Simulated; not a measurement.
## Li9S3N (Pm-3m):V_N, thermodynamic levels from a 104-atom cell

Wanted: the transition levels of a vacancy in Li9S3N (Pm-3m), from a cell of 104 host atoms with 1 N taken out.

Main program and level: unnamed code; place-levels on PBEsol runs: charge-transition levels and formation energies with image-charge correction and potential alignment at the atomic sites.

## Step 1: Starting point

The cell holds 103 atoms: 72 Li, 24 S and 7 N. Cell: a = 10.909 Å, b = 10.909 Å, c = 10.909 Å, α = 90.0°, β = 90.0°, γ = 90.0°. It derives from Li9S3N (space group Pm-3m). Nearest the centre at fractional (0.500, 0.500, 0.500): Li60 at 2.05 Å, Li3 at 2.05 Å, Li19 at 2.05 Å, Li44 at 2.05 Å, Li93 at 2.05 Å, Li87 at 2.05 Å, Li27 at 2.05 Å, Li69 at 2.05 Å.

Known beforehand: the electronic dielectric constant, 4.54, and the static one, 11.18, from a response run on this crystal (DFPT, PBEsol) at that run's own cell.

The cell's shortest repeat is 10.9 Å.

## Step 2: Charge states

Levels follow from differences of total energies between charge states, each relaxed by itself.

Each atom starts 0.05 Å or so off its site in a random direction: a symmetric start keeps its symmetry, and would miss off-centre moves and Jahn–Teller distortions. Forces are taken at one point at (¼, ¼, ¼). The cell holds 1 electron fewer than the neutral one, with a uniform background that keeps it neutral on the whole.

The sampling was tested on the host first: at the k-points planned (1x1x1 shifted 0.25 0.25 0.25) its energy lies 0.000 eV an atom from the dense-mesh value, under the bound of 0.02 eV set for this test; that bounds the host's error, not the defect's.

One of the inputs; charge, spin and start change from state to state.

qp1.relax/input.yaml

```yaml
crystal:
  lattice:
    - [10.90945604, 0.0, 0.0]
    - [0.0, 10.90945604, 0.0]
    - [0.0, 0.0, 10.90945604]
  atoms:
    - { symbol: Li, position: [0.39151863, 0.10848137, 0.39151863] }
    - { symbol: Li, position: [0.10848137, 0.10848137, 0.10848137] }
    - { symbol: Li, position: [0.39151863, 0.39151863, 0.39151863] }
    - { symbol: Li, position: [0.10848137, 0.39151863, 0.10848137] }
    - { symbol: Li, position: [0.39151863, 0.10848137, 0.10848137] }
    - { symbol: Li, position: [0.39151863, 0.39151863, 0.10848137] }
    - { symbol: Li, position: [0.25, 0.25, 0.25] }
    - { symbol: Li, position: [0.10848137, 0.39151863, 0.39151863] }
    - { symbol: Li, position: [0.10848137, 0.10848137, 0.39151863] }
    - { symbol: S, position: [0.25, 0.25, 0.0] }
    - { symbol: S, position: [0.0, 0.25, 0.25] }
    - { symbol: S, position: [0.25, 0.0, 0.25] }
    - { symbol: "N", position: [0.0, 0.0, 0.0] }
    - { symbol: Li, position: [0.39151863, 0.10848137, 0.89151863] }
    - { symbol: Li, position: [0.10848137, 0.10848137, 0.60848137] }
    - { symbol: Li, position: [0.39151863, 0.39151863, 0.89151863] }
    - { symbol: Li, position: [0.10848137, 0.39151863, 0.60848137] }
    - { symbol: Li, position: [0.39151863, 0.10848137, 0.60848137] }
    - { symbol: Li, position: [0.39151863, 0.39151863, 0.60848137] }
    - { symbol: Li, position: [0.25, 0.25, 0.75] }
    - { symbol: Li, position: [0.10848137, 0.39151863, 0.89151863] }
    - { symbol: Li, position: [0.10848137, 0.10848137, 0.89151863] }
    - { symbol: S, position: [0.25, 0.25, 0.5] }
    - { symbol: S, position: [0.0, 0.25, 0.75] }
    - { symbol: S, position: [0.25, 0.0, 0.75] }
    - { symbol: "N", position: [0.0, 0.0, 0.5] }
    - { symbol: Li, position: [0.39151863, 0.60848137, 0.39151863] }
    - { symbol: Li, position: [0.10848137, 0.60848137, 0.10848137] }
    - { symbol: Li, position: [0.39151863, 0.89151863, 0.39151863] }
    - { symbol: Li, position: [0.10848137, 0.89151863, 0.10848137] }
    - { symbol: Li, position: [0.39151863, 0.60848137, 0.10848137] }
    - { symbol: Li, position: [0.39151863, 0.89151863, 0.10848137] }
    - { symbol: Li, position: [0.25, 0.75, 0.25] }
    - { symbol: Li, position: [0.10848137, 0.89151863, 0.39151863] }
    - { symbol: Li, position: [0.10848137, 0.60848137, 0.39151863] }
    - { symbol: S, position: [0.25, 0.75, 0.0] }
    - { symbol: S, position: [0.0, 0.75, 0.25] }
    - { symbol: S, position: [0.25, 0.5, 0.25] }
    - { symbol: "N", position: [0.0, 0.5, 0.0] }
    - { symbol: Li, position: [0.39151863, 0.60848137, 0.89151863] }
    - { symbol: Li, position: [0.10848137, 0.60848137, 0.60848137] }
    - { symbol: Li, position: [0.39151863, 0.89151863, 0.89151863] }
    - { symbol: Li, position: [0.10848137, 0.89151863, 0.60848137] }
    - { symbol: Li, position: [0.39151863, 0.60848137, 0.60848137] }
    - { symbol: Li, position: [0.39151863, 0.89151863, 0.60848137] }
    - { symbol: Li, position: [0.25, 0.75, 0.75] }
    - { symbol: Li, position: [0.10848137, 0.89151863, 0.89151863] }
    - { symbol: Li, position: [0.10848137, 0.60848137, 0.89151863] }
    - { symbol: S, position: [0.25, 0.75, 0.5] }
    - { symbol: S, position: [0.0, 0.75, 0.75] }
    - { symbol: S, position: [0.25, 0.5, 0.75] }
    - { symbol: "N", position: [0.0, 0.5, 0.5] }
    - { symbol: Li, position: [0.89151863, 0.10848137, 0.39151863] }
    - { symbol: Li, position: [0.60848137, 0.10848137, 0.10848137] }
    - { symbol: Li, position: [0.89151863, 0.39151863, 0.39151863] }
    - { symbol: Li, position: [0.60848137, 0.39151863, 0.10848137] }
    - { symbol: Li, position: [0.89151863, 0.10848137, 0.10848137] }
    - { symbol: Li, position: [0.89151863, 0.39151863, 0.10848137] }
    - { symbol: Li, position: [0.75, 0.25, 0.25] }
    - { symbol: Li, position: [0.60848137, 0.39151863, 0.39151863] }
    - { symbol: Li, position: [0.60848137, 0.10848137, 0.39151863] }
    - { symbol: S, position: [0.75, 0.25, 0.0] }
    - { symbol: S, position: [0.5, 0.25, 0.25] }
    - { symbol: S, position: [0.75, 0.0, 0.25] }
    - { symbol: "N", position: [0.5, 0.0, 0.0] }
    - { symbol: Li, position: [0.89151863, 0.10848137, 0.89151863] }
    - { symbol: Li, position: [0.60848137, 0.10848137, 0.60848137] }
    - { symbol: Li, position: [0.89151863, 0.39151863, 0.89151863] }
    - { symbol: Li, position: [0.60848137, 0.39151863, 0.60848137] }
    - { symbol: Li, position: [0.89151863, 0.10848137, 0.60848137] }
    - { symbol: Li, position: [0.89151863, 0.39151863, 0.60848137] }
    - { symbol: Li, position: [0.75, 0.25, 0.75] }
    - { symbol: Li, position: [0.60848137, 0.39151863, 0.89151863] }
    - { symbol: Li, position: [0.60848137, 0.10848137, 0.89151863] }
    - { symbol: S, position: [0.75, 0.25, 0.5] }
    - { symbol: S, position: [0.5, 0.25, 0.75] }
    - { symbol: S, position: [0.75, 0.0, 0.75] }
    - { symbol: "N", position: [0.5, 0.0, 0.5] }
    - { symbol: Li, position: [0.89151863, 0.60848137, 0.39151863] }
    - { symbol: Li, position: [0.60848137, 0.60848137, 0.10848137] }
    - { symbol: Li, position: [0.89151863, 0.89151863, 0.39151863] }
    - { symbol: Li, position: [0.60848137, 0.89151863, 0.10848137] }
    - { symbol: Li, position: [0.89151863, 0.60848137, 0.10848137] }
    - { symbol: Li, position: [0.89151863, 0.89151863, 0.10848137] }
    - { symbol: Li, position: [0.75, 0.75, 0.25] }
    - { symbol: Li, position: [0.60848137, 0.89151863, 0.39151863] }
    - { symbol: Li, position: [0.60848137, 0.60848137, 0.39151863] }
    - { symbol: S, position: [0.75, 0.75, 0.0] }
    - { symbol: S, position: [0.5, 0.75, 0.25] }
    - { symbol: S, position: [0.75, 0.5, 0.25] }
    - { symbol: "N", position: [0.5, 0.5, 0.0] }
    - { symbol: Li, position: [0.89151863, 0.60848137, 0.89151863] }
    - { symbol: Li, position: [0.60848137, 0.60848137, 0.60848137] }
    - { symbol: Li, position: [0.89151863, 0.89151863, 0.89151863] }
    - { symbol: Li, position: [0.60848137, 0.89151863, 0.60848137] }
    - { symbol: Li, position: [0.89151863, 0.60848137, 0.60848137] }
    - { symbol: Li, position: [0.89151863, 0.89151863, 0.60848137] }
    - { symbol: Li, position: [0.75, 0.75, 0.75] }
    - { symbol: Li, position: [0.60848137, 0.89151863, 0.89151863] }
    - { symbol: Li, position: [0.60848137, 0.60848137, 0.89151863] }
    - { symbol: S, position: [0.75, 0.75, 0.5] }
    - { symbol: S, position: [0.5, 0.75, 0.75] }
    - { symbol: S, position: [0.75, 0.5, 0.75] }
  host:
    repeats: [2, 2, 2]
    atoms:
      - { symbol: Li, position: [0.78303726, 0.21696274, 0.78303726] }
      - { symbol: Li, position: [0.21696274, 0.21696274, 0.21696274] }
      # ... 11 more atoms of the perfect host
total_charge: 1
basis:
  ecutwfc: 420
  xc_grid: 2
hamiltonian:
  xc: pbesol
kpoints:
  mp_grid: { grid: [1, 1, 1], shift: [0.25, 0.25, 0.25] }
scf:
  occupations: { method: fixed }
  max_iter: 100
output:
  forces: true
  charged_corrections:
    epsilon: 4.54
    static_epsilon: 11.18
    defect_position: [0.5, 0.5, 0.5]
relax:
  f_tol: 0.02
  max_steps: 80
  random_displacement: { amplitude: 0.05, seed: 5072 }
checkpoint:
  write: "../qp1.relax.run"
  compress: false
  write_wavefunctions: true
  write_every: 100000
```

Started as:

```bash
$ dft run input.yaml --threads 4 --pin off --max-ram 7536MiB --backend cpu --events-out ev --progress --plain --runs-dir out
```

The relaxed structure is kept and the sampling changed to a 2×2×2 shifted mesh.

The run of this state that the levels use, under PBEsol:

qp1.point/input.yaml

```yaml
crystal:
  checkpoint: "../qp1.relax.run"
  host: checkpoint
total_charge: 1
basis:
  ecutwfc: 420
  xc_grid: 2
hamiltonian:
  xc: pbesol
kpoints:
  mp_grid: { grid: [2, 2, 2], shift: [0.5, 0.5, 0.5] }
scf:
  occupations: { method: fermi_dirac, width: 0.01 }
  max_iter: 100
output:
  forces: true
  eigenvalues: true
  charged_corrections:
    epsilon: 4.54
    static_epsilon: 11.18
    defect_position: [0.5, 0.5, 0.5]
  eigenstates: { localisation: true }
  populations: true
  band_densities: [{ bands: [v1, v1] }, { bands: [c1, c1] }]
  write_density: true
  write_potential: true
  volumetric_format: npy
checkpoint:
  read: "../qp1.relax.run"
  write: "../qp1.point.run"
  compress: false
  write_wavefunctions: false
  write_every: 100000
```

Relaxations under PBEsol at one point at (¼, ¼, ¼); times on 4 threads of Intel Xeon 6975P-C (Granite Rapids), shared host:

| charge | moment (μB) | occupations | outcome | steps | largest displacement against the far atoms (Å) | time |
| --- | --- | --- | --- | --- | --- | --- |
| 0 | 1 | fixed | converged | 7 | 0.23 | 1.9 min |
| +1 | 0 | fixed | converged | 4 | 0.22 | 34 s |
| +2 | 1 | fixed | converged | 5 | 0.34 | 1.9 min |
| +3 | 0 | fixed | not converged | - | - | 40 s |
| +3 | 0 | fermi-dirac | converged | 6 | 0.48 | 62 s |
| +3 | 2 | fixed | converged | 6 | 0.33 | 3.2 min |

Single points under PBEsol at a 2×2×2 shifted mesh; times on 4 threads of Intel Xeon 6975P-C (Granite Rapids), shared host:

| charge | moment (μB) | occupations | outcome | time |
| --- | --- | --- | --- | --- |
| 0 | 1 | fermi-dirac | converged | 2.9 min |
| +1 | 0 | fermi-dirac | converged | 59 s |
| +2 | 1 | fermi-dirac | converged | 2.5 min |
| +3 | 0 | fermi-dirac | converged | 80 s |
| +3 | 2 | fermi-dirac | converged | 3.5 min |

Distances (Å) from the ideal centre to the nearest atoms after relaxation with PBEsol:

| charge | moment (μB) | 1. | 2. | 3. | 4. | 5. | 6. |
| --- | --- | --- | --- | --- | --- | --- | --- |
| 0 | 1 | Li 2.23 | Li 2.24 | Li 2.25 | Li 2.26 | Li 2.26 | Li 2.26 |
| +1 | 0 | Li 2.26 | Li 2.26 | Li 2.27 | Li 2.27 | Li 2.27 | Li 2.27 |
| +2 | 1 | Li 2.38 | Li 2.38 | Li 2.39 | Li 2.39 | Li 2.39 | Li 2.39 |
| +3 | 0 | Li 2.52 | Li 2.52 | Li 2.52 | Li 2.52 | Li 2.52 | Li 2.53 |
| +3 | 2 | Li 2.38 | Li 2.38 | Li 2.38 | Li 2.38 | Li 2.39 | Li 2.39 |

(Part 1 of 2 ends here.)

[Logs are printed without paths, hosts, clocks, repeated set-up lines and the standing remarks that a program may print on its own settings, such as how far it seeks lower states.]

[Hosts, paths, dates, database ids (printed as entryN), source tags and the programs' standing remarks are cut or masked in the printed files.]

[Where a table of states has a column of steps, it counts the stored structures, which are thinned; the runs took as many ionic steps or more.]

[A defect's name tells the site on which it was built; relaxed atoms can leave that site.]

[For some hosts the program warned that the k-mesh of the response run may be too coarse for force constants and the static dielectric constant; such warnings are not shown here.]
